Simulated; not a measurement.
# BiOBr (P4/nmm): the gap up the ladder of methods

Wanted: a ladder of band gaps for BiOBr (P4/nmm), from density functionals to G0W0.

Method: density functionals, hybrids and G0W0, plane waves, PAW.

Most raw output is cut from this account.

The database entry behind the starting cell differs from later determinations by our own check (0.1 to 0.3 % short, probably kX units), so it need not match the best structure at ambient conditions.

In doubt: masses and optical values from hybrid runs of this build are listed as unsure (step 10), which bears on the screening that GW takes from such a start.

## (1) The starting structure

It takes space group P4/nmm (No. 129, tetragonal). Conventional cell: a = 3.916 Å, b = 3.916 Å, c = 8.077 Å, α = 90.00°, β = 90.00°, γ = 90.00°. Nearest to Bi lie 4 O at 2.32 Å and 4 Br at 3.18 Å. Nearest to Br lie 4 Bi at 3.18 Å. Nearest to O lie 4 Bi at 2.32 Å. Farther neighbours and most contacts between anions are not listed.

Coordinates:

```cif
data_structure
_symmetry_space_group_name_H-M 'P4/nmm:1'
_symmetry_Int_Tables_number 129
_cell_length_a 3.9160
_cell_length_b 3.9160
_cell_length_c 8.0770
_cell_angle_alpha 90.000
_cell_angle_beta 90.000
_cell_angle_gamma 90.000
_cell_volume 123.86
loop_
_atom_site_label
_atom_site_type_symbol
_atom_site_symmetry_multiplicity
_atom_site_Wyckoff_symbol
_atom_site_fract_x
_atom_site_fract_y
_atom_site_fract_z
_atom_site_occupancy
Bi1 Bi 2 c 0.00000 0.50000 0.15400 1
Br1 Br 2 c 0.00000 0.50000 0.65300 1
O1 O 2 a 0.00000 0.00000 0.00000 1
```

The cell and positions come from the Crystallography Open Database and are kept as given unless a step says otherwise. Spin-orbit coupling is left out unless a step names it. The default PAW set here is soft_2. Its files were made with PBE.

## (2) LDA on the 6×6×4 mesh

This step: DFT, LDA, plane waves, PAW.

Contents of input.yaml:

```yaml
crystal:
  lattice:
    - [3.916, 0.0, 0.0]
    - [0.0, 3.916, 0.0]
    - [0.0, 0.0, 8.077]
  atoms:
    - { symbol: Bi, position: [0.0, 0.5, 0.154] }
    - { symbol: Bi, position: [0.5, 0.0, 0.846] }
    - { symbol: Br, position: [0.0, 0.5, 0.653] }
    - { symbol: Br, position: [0.5, 0.0, 0.347] }
    - { symbol: O, position: [0.0, 0.0, 0.0] }
    - { symbol: O, position: [0.5, 0.5, 0.0] }
kpoints:
  mp_grid: { grid: [6, 6, 4] }
  band_path:
    path:
      - [0.0, 0.0, 0.0]
      - [0.0, 0.5, 0.0]
      - [0.5, 0.5, 0.0]
      - [0.0, 0.0, 0.5]
      - [0.0, 0.5, 0.5]
      - [0.5, 0.5, 0.5]
      - [0.0, 0.4, 0.5]
    npoints: 1
hamiltonian:
  xc: lda
scf:
  occupations: { method: fixed }
  n_extra_bands: 6
output:
  forces: true
  stress: true
  eigenvalues: true
  write_density: true
  write_potential: true
  elf: true
  volumetric_format: npy
```

On the command line:

```
$ dft run input.yaml --threads 3 --pin off --max-ram 64512MiB --backend cuda --events-out ev --progress --plain --runs-dir out --devices 1 --max-vram 24GiB  # rebuilt from the run's record
```

Elapsed: 5.4 s, on 1 × NVIDIA H100 80GB HBM3 (shared by 3 runs) with 3 threads of AMD EPYC 7R13 (Zen 3), shared host; peak memory 0.99 GiB; 3.3 s of CPU time.

Numbers from this step:

```yaml
pressure: -2.566 GPa
gap: 2.043 eV
valence_top_at: k = (0.000, 0.400, 0.500)
conduction_bottom_at: Z
least_direct_gap: 2.214 eV
```

Over mesh and listed points the gap is 2.043 eV, from k = (0.000, 0.400, 0.500) to k = (0.000, 0.000, 0.500). The least direct gap found is 2.214 eV, at k = (0.000, 0.000, 0.500). On the 6×6×4 mesh alone the same run gives 2.110 eV, so that mesh misses an edge of LDA: 2.110 − 2.043 = +0.067 eV.

## (3) PBE on the 6×6×4 mesh

Levels along a band path and on the mesh show where this functional puts the band edges.

This step: DFT, PBE, plane waves, PAW.

input.yaml, the sections that differ from step 2:

```yaml
kpoints:
  mp_grid: { grid: [6, 6, 4] }
  band_path:
    path:
      - [[0.0, 0.0, 0.0], [0.0, 0.5, 0.0], [0.5, 0.5, 0.0], [0.0, 0.0, 0.0], [0.0, 0.0, 0.5], [0.0, 0.5, 0.5], [0.5, 0.5, 0.5], [0.0, 0.0, 0.5]]
      - [[0.0, 0.5, 0.0], [0.0, 0.5, 0.5]]
      - [[0.5, 0.5, 0.0], [0.5, 0.5, 0.5]]
    npoints: 10
hamiltonian:
  xc: pbe
scf:
  occupations: { method: fermi_dirac, width: 0.02 }
  n_extra_bands: 6
# crystal, output: as in step 2
```

Run time: 6.2 s. Hardware: 1 × NVIDIA H100 80GB HBM3 (shared by 3 runs) with 3 threads; peak memory 1.1 GiB.

This step gave:

```
pressure             : 3.957 GPa
filled bands         : 28
gap                  : 2.167 eV
valence top at       : k = (0.000, 0.400, 0.500)
conduction bottom at : Z
least direct gap     : 2.369 eV
```

Over mesh and path the gap is 2.167 eV, from k = (0.000, 0.400, 0.500) to k = (0.000, 0.000, 0.500). The least direct gap found is 2.369 eV, at k = (0.000, 0.000, 0.500). On the 6×6×4 mesh alone the same run gives 2.226 eV, so that mesh misses an edge of PBE: 2.226 − 2.167 = +0.059 eV. PBE against LDA: 2.167 − 2.043 = +0.124 eV, with the same mesh, files and cutoff, and both edges at the same k points.

## (4) PBE+SOC on the 6×6×4 mesh

This run has two-component orbitals with spin-orbit coupling.

This step: DFT, PBE with spin-orbit coupling, plane waves, PAW.

input.yaml, the sections that differ from step 3:

```yaml
kpoints:
  mp_grid: { grid: [6, 6, 4] }
  band_path:
    path:
      - [0.0, 0.0, 0.0]
      - [0.0, 0.5, 0.0]
      - [0.5, 0.5, 0.0]
      - [0.0, 0.0, 0.5]
      - [0.0, 0.5, 0.5]
      - [0.5, 0.5, 0.5]
      - [0.0, 0.4, 0.5]
    npoints: 1
scf:
  occupations: { method: fixed }
  n_extra_bands: 12
magnetization:
  noncollinear: true
  spin_orbit: true
output:
  forces: true
  stress: true
  eigenvalues: true
# crystal, hamiltonian: as in step 3
```

It took 4.3 s on 1 × NVIDIA H100 80GB HBM3 (shared by 3 runs) with 3 threads; peak memory 1.1 GiB; 7.3 s of CPU time.

This step gave:

```yaml
pressure: 4.338 GPa
gap: 1.850 eV
valence_top_at: k = (0.000, 0.400, 0.500)
conduction_bottom_at: Z
least_direct_gap: 1.990 eV
```

Over mesh and listed points the gap is 1.850 eV, from k = (0.000, 0.400, 0.500) to k = (0.000, 0.000, 0.500). The least direct gap found is 1.990 eV, at k = (0.000, 0.000, 0.500). On the 6×6×4 mesh alone the same run gives 1.902 eV, so that mesh misses an edge of PBE+SOC: 1.902 − 1.850 = +0.052 eV. The pressure in this cell is 4 GPa; the cell is kept. PBE+SOC against PBE: 1.850 − 2.167 = −0.317 eV, with the same mesh, set of files (read in its fully relativistic form for the spin-orbit run) and cutoff, and both edges at the same k points. The spin-orbit run sees mesh and listed points alone, so its gap is an upper bound: the coupling can move an edge off these points, and the change over the zone, its sign included where it is small, is not known.

## (5) r2SCAN on the 6×6×4 mesh

r2SCAN is a meta-GGA: it depends on the kinetic-energy density as well as on the density and its gradient.

This step: DFT, r2SCAN, plane waves, PAW.

input.yaml, as its differences from that of step 4:

```diff
@@ -25,9 +25,6 @@
 hamiltonian:
-  xc: pbe
+  xc: r2scan
 scf:
   occupations: { method: fixed }
-  n_extra_bands: 12
-magnetization:
-  noncollinear: true
-  spin_orbit: true
+  n_extra_bands: 6
 output:
```

Run time: 8.3 s. Hardware: 1 × NVIDIA H100 80GB HBM3 (shared by 3 runs) with 3 threads; peak memory 1.1 GiB.

This step gave:

```yaml
pressure: 1.466 GPa
gap: 2.546 eV
valence_top_at: k = (0.000, 0.400, 0.500)
conduction_bottom_at: Z
least_direct_gap: 2.760 eV
```

Over mesh and listed points the gap is 2.546 eV, from k = (0.000, 0.400, 0.500) to k = (0.000, 0.000, 0.500). The least direct gap found is 2.760 eV, at k = (0.000, 0.000, 0.500). On the 6×6×4 mesh alone the same run gives 2.601 eV, so that mesh misses an edge of r2SCAN: 2.601 − 2.546 = +0.055 eV. r2SCAN against PBE: 2.546 − 2.167 = +0.379 eV. The runs also differ in plane-wave cutoff (420 eV and 500 eV), so how much of this comes from the functional alone is not known.

## (6) HSE06 on the 4×4×2 mesh

HSE06 mixes in a quarter of exact exchange at short range.

This step: DFT, HSE06, plane waves, PAW.

input.yaml, as its differences from that of step 5:

```diff
@@ -13,3 +13,3 @@
 kpoints:
-  mp_grid: { grid: [6, 6, 4] }
+  mp_grid: { grid: [4, 4, 2] }
   band_path:
@@ -25,3 +25,3 @@
 hamiltonian:
-  xc: r2scan
+  xc: hse06
 scf:
```

It took 19 s on 1 × NVIDIA H100 80GB HBM3 (shared by 3 runs) with 3 threads; peak memory 2 GiB.

Numbers from this step:

```yaml
gap: 3.035 eV
valence_top_at: k = (0.000, 0.400, 0.500)
conduction_bottom_at: Z
least_direct_gap: 3.278 eV
exact_exchange_fraction: 0.25
```

Over mesh and listed points the gap is 3.035 eV, from k = (0.000, 0.400, 0.500) to k = (0.000, 0.000, 0.500). The least direct gap found is 3.278 eV, at k = (0.000, 0.000, 0.500). On the 4×4×2 mesh alone the same run gives 3.191 eV, so that mesh misses an edge of HSE06: 3.191 − 3.035 = +0.156 eV. HSE06 against PBE: 3.035 − 2.167 = +0.868 eV. The runs also differ in mesh (6×6×4 and 4×4×2), so how much of this comes from the functional alone is not known. The program's warnings for this run: stress exchange threshold loose; stress scf threshold loose.

## (7) PBE0 on the 4×4×2 mesh

PBE0 mixes in a quarter of exact exchange at all distances.

This step: DFT, PBE0, plane waves, PAW.

input.yaml, as its differences from that of step 6:

```diff
@@ -25,3 +25,3 @@
 hamiltonian:
-  xc: hse06
+  xc: pbe0
 scf:
```

Wall time 18 s (1 × NVIDIA H100 80GB HBM3 (shared by 3 runs) with 3 threads); peak memory 2 GiB.

This step gave:

```yaml
gap: 3.708 eV
valence_top_at: k = (0.000, 0.400, 0.500)
conduction_bottom_at: Z
least_direct_gap: 3.959 eV
exact_exchange_fraction: 0.25
```

Over mesh and listed points the gap is 3.708 eV, from k = (0.000, 0.400, 0.500) to k = (0.000, 0.000, 0.500). The least direct gap found is 3.959 eV, at k = (0.000, 0.000, 0.500). On the 4×4×2 mesh alone the same run gives 3.874 eV, so that mesh misses an edge of PBE0: 3.874 − 3.708 = +0.166 eV. PBE0 against HSE06: 3.708 − 3.035 = +0.673 eV, with the same mesh, files and cutoff, and both edges at the same k points. The program's warnings for this run: stress exchange threshold loose; stress scf threshold loose.

## (8) DDH-PBE0 on the 4×4×2 mesh

The input asks for a share of exact exchange of one over the crystal's ε∞, which the program works out first.

This step: DFT, dielectric-dependent PBE0 (fraction 1/eps_inf of PBE), plane waves, PAW.

input.yaml, as its differences from that of step 7:

```diff
@@ -12,2 +12,3 @@
     - { symbol: O, position: [0.5, 0.5, 0.0] }
+  host: atoms
 kpoints:
@@ -25,3 +26,6 @@
 hamiltonian:
-  xc: pbe0
+  xc:
+    exchange: pbe
+    correlation: pbe
+    exx: { coeff: inverse_dielectric }
 scf:
```

Run time: 29 s. Hardware: 1 × NVIDIA H100 80GB HBM3 (shared by 3 runs) with 3 threads; peak memory 2.1 GiB; 51 s of CPU time.

Numbers from this step:

| Item | Value |
| --- | --- |
| gap | 3.068 eV |
| valence top at | k = (0.000, 0.400, 0.500) |
| conduction bottom at | Z |
| least direct gap | 3.298 eV |
| exact-exchange fraction | 0.1490 |

Over mesh and listed points the gap is 3.068 eV, from k = (0.000, 0.400, 0.500) to k = (0.000, 0.000, 0.500). The least direct gap found is 3.298 eV, at k = (0.000, 0.000, 0.500). On the 4×4×2 mesh alone the same run gives 3.220 eV, so that mesh misses an edge of DDH-PBE0: 3.220 − 3.068 = +0.152 eV. DDH-PBE0 against PBE0: 3.068 − 3.708 = −0.640 eV, with the same mesh, files and cutoff, and both edges at the same k points. The program's warnings for this run: stress exchange threshold loose; stress scf threshold loose.

## (9) G0W0@PBE, 4×4×2 mesh, 795 empty bands, screening to 200 eV

G0W0 replaces the xc potential by a self-energy built once from the orbitals of the start. Levels are corrected in the window of bands that the input names, at points of the mesh.

This step: G0W0 on PBE, plane waves, PAW.

Contents of input.yaml:

```yaml
crystal:
  lattice:
    - [3.916, 0.0, 0.0]
    - [0.0, 3.916, 0.0]
    - [0.0, 0.0, 8.077]
  atoms:
    - { symbol: Bi, position: [0.0, 0.5, 0.154] }
    - { symbol: Bi, position: [0.5, 0.0, 0.846] }
    - { symbol: Br, position: [0.0, 0.5, 0.653] }
    - { symbol: Br, position: [0.5, 0.0, 0.347] }
    - { symbol: O, position: [0.0, 0.0, 0.0] }
    - { symbol: O, position: [0.5, 0.5, 0.0] }
kpoints:
  mp_grid: { grid: [4, 4, 2] }
hamiltonian:
  xc: pbe
scf:
  occupations: { method: fixed }
gw:
  n_empty_bands: 795
  ecut_chi: 200.0
  qp_bands: [v2, c2]
  qp_kpoints: band_edges
  screening: { model: contour_deformation }
```

Wall time 20 s (1 × NVIDIA H100 80GB HBM3 (shared by 3 runs) with 3 threads); peak memory 2.7 GiB; 39 s of CPU time.

Numbers from this step:

```
bands summed                                    : 823
RPA ε∞ on this mesh (eigenvalues)               : 5.227, 7.094, 7.094
plane waves in the screening matrix             : 815
G0W0 gap over the corrected points              : 3.260 eV
k of the valence top                            : 0, -0.5, -0.5
k of the conduction bottom                      : 0, 0, -0.5
starting gap on the mesh                        : 2.290 eV
Z at the valence top                            : 0.7569
Z at the conduction bottom                      : 0.8078
least direct G0W0 gap over the corrected points : 3.522 eV
```

Over 10 of 12 irreducible mesh points the G0W0 gap is 3.260 eV, from k = (0.000, -0.500, -0.500) to k = (0.000, 0.000, -0.500). The PBE gap of this run on the mesh is 2.290 eV. The two states that bound the G0W0 gap lie that far apart at the start, so the correction of the gap is 3.260 − 2.290 = +0.970 eV.

## (10) G0W0@HSE06, 4×4×2 mesh, 795 empty bands, screening to 200 eV

This step: G0W0 on HSE06, plane waves, PAW.

input.yaml, as its differences from that of step 9:

```diff
@@ -15,3 +15,3 @@
 hamiltonian:
-  xc: pbe
+  xc: hse06
 scf:
```

Wall time 81 s (1 × NVIDIA H100 80GB HBM3 (shared by 3 runs) with 3 threads); peak memory 2.9 GiB.

This step gave:

```yaml
bands_summed: 823
rpa_eps_infinity_on_this_mesh_eigenvalues: 4.289, 5.547, 5.547
plane_waves_in_the_screening_matrix: 815
g0w0_gap_over_the_corrected_points: 3.717 eV
k_of_the_valence_top: 0, -0.5, -0.5
k_of_the_conduction_bottom: 0, 0, -0.5
starting_gap_on_the_mesh: 3.192 eV
z_at_the_valence_top: 0.7890
z_at_the_conduction_bottom: 0.8314
least_direct_g0w0_gap_over_the_corrected_points: 3.972 eV
```

Over 10 of 12 irreducible mesh points the G0W0 gap is 3.717 eV, from k = (0.000, -0.500, -0.500) to k = (0.000, 0.000, -0.500). The HSE06 gap of this run on the mesh is 3.192 eV. The two states that bound the G0W0 gap lie that far apart at the start, so the correction of the gap is 3.717 − 3.192 = +0.525 eV. G0W0@HSE06 against G0W0@PBE with 823 bands: 3.717 − 3.260 = +0.457 eV, with the same mesh, files and cutoffs, and both edges at the same k points.

## (11) G0W0@r2SCAN, 4×4×2 mesh, 795 empty bands, screening to 200 eV

This step: G0W0 on r2SCAN, plane waves, PAW.

input.yaml, as its differences from that of step 10:

```diff
@@ -15,3 +15,3 @@
 hamiltonian:
-  xc: hse06
+  xc: r2scan
 scf:
```

The job ended after 24 s (1 × NVIDIA H100 80GB HBM3 (shared by 3 runs) with 3 threads; peak memory 3 GiB).

Numbers from this step:

```
bands summed                                    : 823
RPA ε∞ on this mesh (eigenvalues)               : 4.640, 6.171, 6.171
plane waves in the screening matrix             : 815
G0W0 gap over the corrected points              : 3.460 eV
k of the valence top                            : 0, -0.5, -0.5
k of the conduction bottom                      : 0, 0, -0.5
starting gap on the mesh                        : 2.678 eV
Z at the valence top                            : 0.7719
Z at the conduction bottom                      : 0.8190
least direct G0W0 gap over the corrected points : 3.714 eV
```

Over 10 of 12 irreducible mesh points the G0W0 gap is 3.460 eV, from k = (0.000, -0.500, -0.500) to k = (0.000, 0.000, -0.500). The r2SCAN gap of this run on the mesh is 2.678 eV. The two states that bound the G0W0 gap lie that far apart at the start, so the correction of the gap is 3.460 − 2.678 = +0.782 eV. G0W0@r2SCAN against G0W0@HSE06 with 823 bands: 3.460 − 3.717 = −0.257 eV. The runs also differ in plane-wave cutoff (420 eV and 500 eV), so how much of this comes from the start alone is not known.

[end of part 1 of 2]

[Paths, hosts, dates, memory and timing lines, banners, echoed tables and standing remarks are left out of the program output.]

[Logs are printed without paths, hosts, clocks, repeated set-up lines and the standing remarks that a program may print on its own settings, such as how far it seeks lower states.]

[Runs of the session that timed out or met a known fault of the program may be left out.]

[Cells called generated may have been cut or substituted from an entry of the Crystallography Open Database or the Materials Project.]

[Hosts, paths, dates, database ids (printed as entryN), source tags and the programs' standing remarks are cut or masked in the printed files.]

[Where an RPA ε∞ is given, it is that of the G0W0 mesh and is not shown converged in it. Names of k-points follow the symmetry that the program found, which can be lower than the space group named. Band edges on a path are those of the sampled points; other points can move an edge, and change direct to indirect where valleys lie close.]

[Hybrid gaps are those of their k-mesh and are not shown converged in it.]
